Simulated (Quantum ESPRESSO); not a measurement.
# Monolayer GaS: surface electronic structure, part 2 of 9

Wanted: the bands by layer, the work function or ionisation potential, and valence spectra of monolayer GaS.

Quantum ESPRESSO 7.5; DFT, PBE, plane waves, ultrasoft GBRV pseudopotentials, scalar-relativistic (the session's first sound run).

So far, gap on the k-mesh (eV): step 2 (the crystal that the slab is cut from: self-consistent run) 1.58.

### 3. The crystal that the slab is cut from: levels for the DOS

The levels for the density of states are solved on the fixed potential, without another SCF cycle.

Input file nscf.in:

```
&control
  calculation = 'nscf'
  prefix = 'pes'
  outdir = './tmp'
  pseudo_dir = './pp'
  verbosity = 'high'
/
&system
  ibrav = 0
  nat = 8
  ntyp = 2
  ecutwfc = 40.0
  ecutrho = 200.0
  occupations = 'smearing'
  nbnd = 62
  smearing = 'fd'
  degauss = 0.00147
/
&electrons
  conv_thr = 8e-09
  mixing_beta = 0.5
  electron_maxstep = 120
  diago_full_acc = .true.
/
ATOMIC_SPECIES
Ga 69.7230 ga_pbe_v1.4.uspp.F.UPF
S 32.0600 s_pbe_v1.4.uspp.F.UPF
CELL_PARAMETERS angstrom
 3.585000000 0.000000000 0.000000000
 -1.792500000 3.104701073 0.000000000
 0.000000000 0.000000000 15.500000000
ATOMIC_POSITIONS crystal
Ga 0.666666667 0.333333333 0.830000000
Ga 0.333333333 0.666666667 0.330000000
Ga 0.666666667 0.333333333 0.670000000
Ga 0.333333333 0.666666667 0.170000000
S 0.666666667 0.333333333 0.400000000
S 0.333333333 0.666666667 0.900000000
S 0.666666667 0.333333333 0.100000000
S 0.333333333 0.666666667 0.600000000
K_POINTS automatic
12 12 4 0 0 0
```

Started as:

```bash
$ OMP_NUM_THREADS=1 mpirun -n 8 pw.x -nk 8 -in nscf.in > nscf.out
```

The log of the run:

```text
[banner, memory and clock lines left out]
Program PWSCF v.7.5 starts

          URL

     Atomic positions and unit cell read from directory:
     ./tmp/pes.save/

     Message from routine setup:
     using ibrav=0 with symmetry is DISCOURAGED, use correct ibrav instead

     G-vector sticks info

     bravais-lattice index     =            0
     lattice parameter (alat)  =       6.7747  a.u.
     unit-cell volume          =    1164.2259 (a.u.)^3
     number of atoms/cell      =            8
     number of atomic types    =            2
     number of electrons       =       100.00
     number of Kohn-Sham states=           62
     kinetic-energy cutoff     =      40.0000  Ry
     charge density cutoff     =     200.0000  Ry
     Exchange-correlation=  SLA  PW   PBX  PBC
                           (   1   4   3   4   0   0   0)

     celldm(1)=   6.774668  celldm(2)=   0.000000  celldm(3)=   0.000000
     celldm(4)=   0.000000  celldm(5)=   0.000000  celldm(6)=   0.000000

     crystal axes: (cart. coord. in units of alat)
               a(1) = (   1.000000   0.000000   0.000000 )
               a(2) = (  -0.500000   0.866025   0.000000 )
               a(3) = (   0.000000   0.000000   4.323570 )

     reciprocal axes: (cart. coord. in units 2 pi/alat)
               b(1) = (  1.000000  0.577350 -0.000000 )
               b(2) = (  0.000000  1.154701  0.000000 )
               b(3) = (  0.000000 -0.000000  0.231290 )

     PseudoPot. # 1 for Ga read from file:
     ./pp/ga_pbe_v1.4.uspp.F.UPF
     Pseudo is Ultrasoft + core correction, Zval = 19.0
     Generated by new atomic code, or converted to UPF format
     Using radial grid of  871 points,  6 beta functions with:
                l(1) =   0
                l(2) =   0
                l(3) =   1
                l(4) =   1
                l(5) =   2
                l(6) =   2
     Q(r) pseudized with  8 coefficients,  rinner =    1.250   1.250   1.250
                                                       1.250   1.250

     PseudoPot. # 2 for S  read from file:
     ./pp/s_pbe_v1.4.uspp.F.UPF
     Pseudo is Ultrasoft + core correction, Zval =  6.0
     Generated by new atomic code, or converted to UPF format
     Using radial grid of  907 points,  6 beta functions with:
                l(1) =   0
                l(2) =   0
                l(3) =   1
                l(4) =   1
                l(5) =   2
                l(6) =   2
     Q(r) pseudized with  8 coefficients,  rinner =    1.300   1.300   1.300
                                                       1.300   1.300

     atomic species   valence    mass     pseudopotential
     Ga               19.00    69.72300     Ga( 1.00)
     S                 6.00    32.06000     S ( 1.00)

     24 Sym. Ops., with inversion, found (12 have fractional translation)

                                    s                        frac. trans.

      isym =  1     identity

 cryst.   s( 1) = (     1          0          0      )
                  (     0          1          0      )
                  (     0          0          1      )

 cart.    s( 1) = (  1.0000000  0.0000000  0.0000000 )
                  (  0.0000000  1.0000000  0.0000000 )
                  (  0.0000000  0.0000000  1.0000000 )

      isym =  2     180 deg rotation - cart. axis [0,0,1]

 cryst.   s( 2) = (    -1          0          0      )    f =(  0.0000000 )
                  (     0         -1          0      )       (  0.0000000 )
                  (     0          0          1      )       ( -0.5000000 )

 cart.    s( 2) = ( -1.0000000  0.0000000  0.0000000 )    f =(  0.0000000 )
                  (  0.0000000 -1.0000000  0.0000000 )       (  0.0000000 )
                  (  0.0000000  0.0000000  1.0000000 )       ( -2.1617852 )

      isym =  3     180 deg rotation - cart. axis [0,1,0]

 cryst.   s( 3) = (    -1          0          0      )    f =( -0.0000000 )
                  (     1          1          0      )       (  0.0000000 )
                  (     0          0         -1      )       (  0.5000000 )

 cart.    s( 3) = ( -1.0000000  0.0000000  0.0000000 )    f =( -0.0000000 )
                  (  0.0000000  1.0000000  0.0000000 )       (  0.0000000 )
                  (  0.0000000  0.0000000 -1.0000000 )       (  2.1617852 )

      isym =  4     180 deg rotation - cart. axis [1,0,0]

 cryst.   s( 4) = (     1          0          0      )
                  (    -1         -1          0      )
                  (     0          0         -1      )

 cart.    s( 4) = (  1.0000000  0.0000000  0.0000000 )
                  (  0.0000000 -1.0000000  0.0000000 )
                  (  0.0000000  0.0000000 -1.0000000 )

      isym =  5      60 deg rotation - cryst. axis [0,0,1]

 cryst.   s( 5) = (     1          1          0      )    f =( -0.0000000 )
                  (    -1          0          0      )       (  0.0000000 )
                  (     0          0          1      )       ( -0.5000000 )

 cart.    s( 5) = (  0.5000000 -0.8660254  0.0000000 )    f =( -0.0000000 )
                  (  0.8660254  0.5000000  0.0000000 )       (  0.0000000 )
                  (  0.0000000  0.0000000  1.0000000 )       ( -2.1617852 )

      isym =  6      60 deg rotation - cryst. axis [0,0,-1]

 cryst.   s( 6) = (     0         -1          0      )    f =( -0.0000000 )
                  (     1          1          0      )       (  0.0000000 )
                  (     0          0          1      )       ( -0.5000000 )

 cart.    s( 6) = (  0.5000000  0.8660254  0.0000000 )    f =( -0.0000000 )
                  ( -0.8660254  0.5000000  0.0000000 )       (  0.0000000 )
                  (  0.0000000  0.0000000  1.0000000 )       ( -2.1617852 )

      isym =  7     120 deg rotation - cryst. axis [0,0,1]

 cryst.   s( 7) = (     0          1          0      )
                  (    -1         -1          0      )
                  (     0          0          1      )

 cart.    s( 7) = ( -0.5000000 -0.8660254  0.0000000 )
                  (  0.8660254 -0.5000000  0.0000000 )
                  (  0.0000000  0.0000000  1.0000000 )

      isym =  8     120 deg rotation - cryst. axis [0,0,-1]

 cryst.   s( 8) = (    -1         -1          0      )
                  (     1          0          0      )
                  (     0          0          1      )

 cart.    s( 8) = ( -0.5000000  0.8660254  0.0000000 )
                  ( -0.8660254 -0.5000000  0.0000000 )
                  (  0.0000000  0.0000000  1.0000000 )

      isym =  9     180 deg rotation - cryst. axis [1,-1,0]

 cryst.   s( 9) = (     0         -1          0      )    f =(  0.0000000 )
[...]
5.3459   5.3459   5.4351   5.4351   5.4543   5.4543   5.5293   5.5469
     5.5469   6.9749   8.6176   9.3165   9.8115  10.0196  11.6178  11.6178
    11.7343  11.7343  12.7273  12.7273  12.9229  12.9229

     occupation numbers
     1.0000   1.0000   1.0000   1.0000   1.0000   1.0000   1.0000   1.0000
     1.0000   1.0000   1.0000   1.0000   1.0000   1.0000   1.0000   1.0000
     1.0000   1.0000   1.0000   1.0000   1.0000   1.0000   1.0000   1.0000
     1.0000   1.0000   1.0000   1.0000   1.0000   1.0000   1.0000   1.0000
     1.0000   1.0000   1.0000   1.0000   1.0000   1.0000   1.0000   1.0000
     1.0000   1.0000   1.0000   1.0000   1.0000   1.0000   1.0000   1.0000
     1.0000   1.0000   0.0000   0.0000   0.0000   0.0000   0.0000   0.0000
     0.0000   0.0000   0.0000   0.0000   0.0000   0.0000

          k = 0.0000 0.0000 0.0578 (  4955 PWs)   bands (ev):

   -87.3144 -87.3144 -87.3143 -87.3143 -87.3133 -87.3133 -87.3132 -87.3132
   -87.2749 -87.2747 -87.2625 -87.2625  -7.9340  -7.9302  -7.7979  -7.7979
[...]
11.7147  11.7147  12.7582  12.7582  12.8960  12.8960

     occupation numbers
[...]
0.0000   0.0000   0.0000   0.0000   0.0000   0.0000

          k = 0.0000 0.0000-0.1156 (  4954 PWs)   bands (ev):

[...]
11.6716  11.6716  12.8291  12.8291  12.8291  12.8291

     occupation numbers
[...]
0.0000   0.0000   0.0000   0.0000   0.0000   0.0000

          k = 0.0000 0.0962 0.0000 (  4969 PWs)   bands (ev):

[...]
11.7641  11.8653  12.4481  12.7143  12.9459  13.1382

     occupation numbers
[...]
0.0000   0.0000   0.0000   0.0000   0.0000   0.0000

          k = 0.0000 0.0962 0.0578 (  4955 PWs)   bands (ev):

[...]
11.7773  11.8486  12.4909  12.6782  12.9756  13.1113

     occupation numbers
[...]
0.0000   0.0000   0.0000   0.0000   0.0000   0.0000

          k = 0.0000 0.0962-0.1156 (  4944 PWs)   bands (ev):

[...]
11.8112  11.8112  12.5878  12.5878  13.0449  13.0449

     occupation numbers
[...]
0.0000   0.0000   0.0000   0.0000   0.0000   0.0000

          k = 0.0000 0.1925 0.0000 (  4942 PWs)   bands (ev):

[...]
11.9641  12.0914  12.1212  12.3601  13.4361  13.5243

     occupation numbers
[...]
0.0000   0.0000   0.0000   0.0000   0.0000   0.0000

          k = 0.0000 0.1925 0.0578 (  4951 PWs)   bands (ev):

[...]
12.0300  12.0956  12.1166  12.3069  13.5176  13.5460

     occupation numbers
[...]
0.0000   0.0000   0.0000   0.0000   0.0000   0.0000

          k = 0.0000 0.1925-0.1156 (  4956 PWs)   bands (ev):

[...]
occupation numbers
[...]
k = 0.0000 0.2887 0.0000 (  4966 PWs)   bands (ev):

[...]
occupation numbers
[...]
k = 0.0000 0.2887 0.0578 (  4977 PWs)   bands (ev):

[...]
occupation numbers
[...]
k = 0.0000 0.2887-0.1156 (  4994 PWs)   bands (ev):

[...]
occupation numbers
[...]
k = 0.0000 0.3849 0.0000 (  4980 PWs)   bands (ev):

[...]
occupation numbers
[...]
k = 0.0000 0.3849 0.0578 (  4984 PWs)   bands (ev):

[...]
occupation numbers
[...]
k = 0.0000 0.3849-0.1156 (  4972 PWs)   bands (ev):

[...]
occupation numbers
[...]
k = 0.0000 0.4811 0.0000 (  4988 PWs)   bands (ev):

[...]
occupation numbers
[...]
k = 0.0000 0.4811 0.0578 (  4992 PWs)   bands (ev):

[...]
k = 0.0000 0.4811-0.1156 (  5002 PWs)   bands (ev):

[...]
k = 0.0000-0.5774 0.0000 (  5018 PWs)   bands (ev):

[...]
k = 0.0000-0.5774 0.0578 (  5000 PWs)   bands (ev):

[...]
k = 0.0000-0.5774-0.1156 (  4976 PWs)   bands (ev):

[...]
k = 0.0833 0.1443 0.0000 (  4959 PWs)   bands (ev):

[...]
k = 0.0833 0.1443 0.0578 (  4950 PWs)   bands (ev):

[...]
k = 0.0833 0.1443-0.1156 (  4960 PWs)   bands (ev):

[...]
k = 0.0833 0.2406 0.0000 (  4963 PWs)   bands (ev):

[...]
k = 0.0833 0.2406 0.0578 (  4969 PWs)   bands (ev):

[...]
k = 0.0833 0.2406-0.1156 (  4972 PWs)   bands (ev):

[...]
k = 0.0833 0.3368-0.1156 (  4970 PWs)   bands (ev):

[...]
k = 0.0833 0.4330-0.1156 (  4970 PWs)   bands (ev):

[...]
k = 0.0833 0.5292-0.1156 (  4984 PWs)   bands (ev):

[...]
k = 0.1667 0.2887-0.1156 (  4970 PWs)   bands (ev):

[...]
k = 0.1667 0.3849-0.1156 (  4954 PWs)   bands (ev):

[...]
k = 0.1667 0.4811-0.1156 (  4974 PWs)   bands (ev):

[...]
k = 0.1667 0.5774 0.0000 (  4994 PWs)   bands (ev):

[...]
k = 0.1667 0.5774 0.0578 (  4987 PWs)   bands (ev):

[...]
k = 0.1667 0.5774-0.1156 (  4974 PWs)   bands (ev):

[...]
k = 0.2500 0.4330 0.0000 (  4953 PWs)   bands (ev):

[...]
k = 0.2500 0.4330 0.0578 (  4970 PWs)   bands (ev):

[...]
occupation numbers
[...]
k = 0.2500 0.4330-0.1156 (  4972 PWs)   bands (ev):

[...]
occupation numbers
[...]
k = 0.2500 0.5292 0.0000 (  4979 PWs)   bands (ev):

[...]
occupation numbers
[...]
k = 0.2500 0.5292 0.0578 (  4982 PWs)   bands (ev):

[...]
occupation numbers
[...]
k = 0.2500 0.5292-0.1156 (  4988 PWs)   bands (ev):

[...]
12.1456  12.1456  12.9884  12.9884  13.9528  13.9528

     occupation numbers
[...]
0.0000   0.0000   0.0000   0.0000   0.0000   0.0000

          k = 0.3333 0.5774 0.0000 (  4977 PWs)   bands (ev):

[...]
11.3978  12.6548  13.5794  13.5794  14.4459  14.4459

     occupation numbers
[...]
0.0000   0.0000   0.0000   0.0000   0.0000   0.0000

          k = 0.3333 0.5774 0.0578 (  4968 PWs)   bands (ev):

[...]
11.5745  12.4409  13.5769  13.5769  14.5210  14.5210

     occupation numbers
[...]
0.0000   0.0000   0.0000   0.0000   0.0000   0.0000

          k = 0.3333 0.5774-0.1156 (  5004 PWs)   bands (ev):

[...]
5.1450   5.1450   8.9803   8.9803  10.0362  10.0362  11.3820  11.3820
    11.9921  11.9921  13.5741  13.5741  14.7014  14.7014

     occupation numbers
     1.0000   1.0000   1.0000   1.0000   1.0000   1.0000   1.0000   1.0000
     1.0000   1.0000   1.0000   1.0000   1.0000   1.0000   1.0000   1.0000
     1.0000   1.0000   1.0000   1.0000   1.0000   1.0000   1.0000   1.0000
     1.0000   1.0000   1.0000   1.0000   1.0000   1.0000   1.0000   1.0000
     1.0000   1.0000   1.0000   1.0000   1.0000   1.0000   1.0000   1.0000
     1.0000   1.0000   1.0000   1.0000   1.0000   1.0000   1.0000   1.0000
     1.0000   1.0000   0.0000   0.0000   0.0000   0.0000   0.0000   0.0000
     0.0000   0.0000   0.0000   0.0000   0.0000   0.0000

     the Fermi energy is     7.7003 ev
     (compare with:     7.8696 eV, computed in scf)

     XML data file, pseudopotentials, collected wavefunctions

                                        0.00s GPU  (     418 calls)
```

The job ended after 61 s (8 MPI ranks of Arm Neoverse V2, shared host; 8.1 min of CPU time).

This step gave:

```
Fermi energy : 7.700 eV
```

(Continued in part 3 of 9.)

[Logs are printed without paths, hosts, clocks, repeated set-up lines and the standing remarks that a program may print on its own settings, such as how far it seeks lower states.]

[Hosts, paths, dates, database ids (printed as entryN), source tags and the programs' standing remarks are cut or masked in the printed files.]

[Maps of the electrostatic potential energy from the unnamed code leave out the sawtooth potential of an applied field or a dipole correction, so their vacuum need not be flat; work functions include it.]
